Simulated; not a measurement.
# La2O3 (P-3m1): Bi_O, q = 0, part 3 of 3

Wanted: the geometry of Bi_O at charge 0 in La2O3 (P-3m1), and the states that it brings. We take a cell of 40 host atoms with 1 O taken out and 1 Bi put in.

Plane-wave PAW DFT, PBEsol and r2SCAN; relaxation and single points of a defect supercell.

So far. Step 3 (Single point): Under PBEsol at one point at (¼, ¼, ¼), the highest filled state is spin down, spread over 4 of 40 atoms, and the lowest empty one, 0.28 eV above it, is spin down, spread over 4 of 40 atoms.

**5. One more run at this charge**

Level of this step: plane-wave PAW DFT, PBEsol; relaxation of a defect supercell at fixed charge, one choice changed.

The first relaxation is repeated from another random start, with a change in its input.

q0_M1.try0/input.yaml

```yaml
crystal:
  lattice:
    - [7.81171719, -6.0e-08, 0.0]
    - [-3.90585854, 6.76514556, 0.0]
    - [0.0, 0.0, 12.08268195]
  atoms:
    - { symbol: La, position: [0.33333333, 0.16666667, 0.37730121] }
    - { symbol: La, position: [0.16666667, 0.33333333, 0.12269879] }
[... 1 atom line left out ...]
    - { symbol: O, position: [0.16666667, 0.33333333, 0.32298566] }
[... 2 atom lines left out ...]
    - { symbol: La, position: [0.16666667, 0.33333333, 0.62269879] }
[... 3 atom lines left out ...]
    - { symbol: La, position: [0.33333333, 0.66666667, 0.37730121] }
[... 6 atom lines left out ...]
    - { symbol: O, position: [0.33333333, 0.66666667, 0.67701434] }
[... 5 atom lines left out ...]
    - { symbol: O, position: [0.66666667, 0.33333333, 0.32298566] }
[... 2 atom lines left out ...]
    - { symbol: La, position: [0.66666667, 0.33333333, 0.62269879] }
[... 3 atom lines left out ...]
    - { symbol: La, position: [0.83333333, 0.66666667, 0.37730121] }
[... 2 atom lines left out ...]
    - { symbol: O, position: [0.66666667, 0.83333333, 0.32298566] }
[... 2 atom lines left out ...]
    - { symbol: La, position: [0.66666667, 0.83333333, 0.62269879] }
    - { symbol: O, position: [0.83333333, 0.66666667, 0.67701434] }
[... 1 atom line left out ...]
    - { symbol: Bi, position: [0.5, 0.5, 0.5] }
  host:
    repeats: [2, 2, 2]
    atoms:
      - { symbol: La, position: [0.66666667, 0.33333333, 0.75460243] }
      - { symbol: La, position: [0.33333333, 0.66666667, 0.24539757] }
      - { symbol: O, position: [0.66666667, 0.33333333, 0.35402868] }
      - { symbol: O, position: [0.33333333, 0.66666667, 0.64597132] }
      - { symbol: O, position: [0.0, 0.0, 0.0] }
basis:
  ecutwfc: 420
  xc_grid: 2
hamiltonian:
  xc: pbesol
kpoints:
  mp_grid: { grid: [1, 1, 1], shift: [0.25, 0.25, 0.25] }
magnetization:
  spin_polarized: true
  initial_magnetization: 1
  spin_locking: { lock_magnetization: hard }
scf:
  occupations: { method: cold, width: 0.05 }
  max_iter: 100
output:
  forces: true
  charged_corrections:
    epsilon: [4.91, 4.91, 4.84]
    static_epsilon: [26.37, 26.37, 27.13]
    defect_position: [0.5, 0.5, 0.5]
relax:
  f_tol: 0.02
  max_steps: 40
  random_displacement: { seed: 2923 }
```

Launch:

```bash
dft run input.yaml --threads 2 --pin off --max-ram 3768MiB --backend cpu --events-out ev --progress --plain --runs-dir out
```

Numbers of over 12 decimals in the logs are rounded to 6 here.

Output:

```text
[...]
Warning: where an SCF of this run starts from atoms to list the orders of its open shells, La (sites 0, 1, 5, 6, 10, 11, 15, 16, 20, 21, 25, 26, 30, 31, 35, 36, from 0) starts with 0.13 μB on its 4f shell, in the place of the 0.03 μB that the deck gives it: [...]
[...]
Crystal: 40 atoms, lattice volume = 638.538 Å³
Basis set: ecut = 420 eV, 12383 PW (Γ), exchange–correlation on 108×108×162 points (8 copies of the dense FFT grid, shifted against one another)
Bands: 205, of which v1, the nominal top of the filled ones, is band 165 counted from 1 (164 counted from 0)
Symmetry: 1 space group operations
k-points: 1
[...]
Starting moments: Σ|m| = 1 μB on 40 of 40 sites
[...]
SCF iter   1: F=—  HF=-123784.794501 eV  |F-HF|=—  |Δ(HF+E_count)|=         —  Δρ=5.59e-2 (↑5.09e-2 ↓5.59e-2)  dr2=1.54e2  dr2_m=2.80e-1  M=1.000 μB ∫|m|=1.043 μB  β_m=0.30  ethr=3.10e-3  ⟨swp⟩=6.0  Hψ=1629  notcnv=0
[...]
spin=Collinear: Kerker preconditioning applied to the charge; magnetization (m = ρ↑ − ρ↓) channel mixes plain (no charge-response kernel on spin).
SCF iter   2: F=—  HF=-123759.243152 eV  |F-HF|=—  |Δ(HF+E_count)|=    2.56e1  Δρ=2.07e-2 (↑1.78e-2 ↓2.07e-2)  dr2=4.80e1  dr2_m=1.90e-1  M=1.000 μB ∫|m|=1.046 μB  β_m=0.36  ethr=3.10e-3  ⟨swp⟩=5.0  Hψ=781  notcnv=0  defer=70
[...]
max |Σ_I F_I| component: 2.09e-6 eV/Å
--- Band table (eV) ---
[...]
--- Relaxed structure (13 steps of the walk, 9 accepted, 0 SCFs on fresh bases) ---
  F+E_penalty+E_count = -123792.24009996 eV   max|allowed force component| = 1.338e-2 eV/Å
  beside F it holds: electron-count term
  atoms:
    - { symbol: La, position: [0.322694, 0.146996, 0.359056] }
    - { symbol: La, position: [0.163886, 0.333180, 0.116009] }
    - { symbol: O, position: [0.331177, 0.162467, 0.163241] }
    - { symbol: O, position: [0.160673, 0.333116, 0.310189] }
    - { symbol: O, position: [-0.000990, -0.000790, -0.000204] }
    - { symbol: La, position: [0.333028, 0.163859, 0.884061] }
    - { symbol: La, position: [0.147074, 0.322127, 0.640660] }
    - { symbol: O, position: [0.333055, 0.160355, 0.689727] }
    - { symbol: O, position: [0.162264, 0.330870, 0.836141] }
    - { symbol: O, position: [-0.000905, -0.001440, 0.500088] }
    - { symbol: La, position: [0.323903, 0.675097, 0.356554] }
    - { symbol: La, position: [0.164677, 0.833483, 0.103160] }
    - { symbol: O, position: [0.331277, 0.666930, 0.162240] }
    - { symbol: O, position: [0.163124, 0.834837, 0.299966] }
[...]
- { symbol: La, position: [0.334639, 0.663284, 0.883560] }
    - { symbol: La, position: [0.165325, 0.832349, 0.626251] }
[...]
- { symbol: La, position: [0.851174, 0.675736, 0.359067] }
    - { symbol: La, position: [0.664941, 0.834166, 0.115901] }
[...]
- { symbol: O, position: [0.665208, 0.837745, 0.310149] }
    - { symbol: O, position: [0.498836, 0.498967, -0.000343] }
    - { symbol: La, position: [0.834290, 0.664814, 0.884102] }
    - { symbol: La, position: [0.675756, 0.850416, 0.640844] }
    - { symbol: O, position: [0.837334, 0.664657, 0.689791] }
    - { symbol: O, position: [0.667166, 0.835471, 0.836252] }
    - { symbol: Bi, position: [0.499035, 0.498921, 0.499781] }
[key lines of the parts left out:]
SCF converged after 9 iterations
Magnetization: 1.0000 μB (165.0000 up, 164.0000 down)
Free energy (F): -123792.240099 eV
Fermi energy:    12.026911 (↑ 12.981676, ↓ 12.026911) eV
```

Elapsed: 17 min, on 2 threads of Arm Neoverse N1, shared host; peak memory 1.7 GiB; 34 min of CPU time.

What was changed: wide smearing. The energy stays within 0.1 meV, so this change doesn't matter here.

**6. Results**

```json
{"charge": "0", "total moment": "1.00 μB, locked in the input", "energy gained in the first finished relaxation of this state as set up": "4.11 eV, from the randomly displaced start", "largest displacement from the ideal sites (PBEsol)": "0.28 Å", "neighbours of Bi40 (PBEsol)": "La 2.93, La 2.93, La 2.93, La 2.93, La 2.94, La 2.94 Å", "move of Bi40 off its site": "0.00 Å", "highest filled state at the first k-point": "spin down, spread over 4 of 40 atoms", "lowest empty state at the first k-point": "0.28 eV above it, spin down, spread over 4 of 40 atoms", "largest contact hyperfine coupling": "-383 MHz (209Bi, Bi40)"}
```

What this shows: At charge 0 the cell relaxes by 4.11 eV from its start (a figure that depends in part on that start) in its first finished relaxation; after the last one (PBEsol) atoms stand up to 0.28 Å from the ideal sites; at the first k-point the highest filled state is spread over 4 of 40 atoms and the lowest empty one lies 0.28 eV above it. The energy fell by 4.111 eV from the randomly displaced start; against the sites as typed, La27 ends farthest off, by 0.28 Å, once the mean shift is taken out. What this leaves open: one k-point off the zone centre stands for the whole zone; the images are only 7.8 Å apart; PBEsol makes the gap too small and tends to spread out bound carriers; spin–orbit coupling, which can matter with heavy atoms, is left out.

[Logs are printed without paths, hosts, clocks, repeated set-up lines and the standing remarks that a program may print on its own settings, such as how far it seeks lower states.]

[Hosts, paths, dates, database ids (printed as entryN), source tags and the programs' standing remarks are cut or masked in the printed files.]

[A defect's name tells the site on which it was built; relaxed atoms can leave that site.]

[For some hosts the program warned that the k-mesh of the response run may be too coarse for force constants and the static dielectric constant; such warnings are not shown here.]
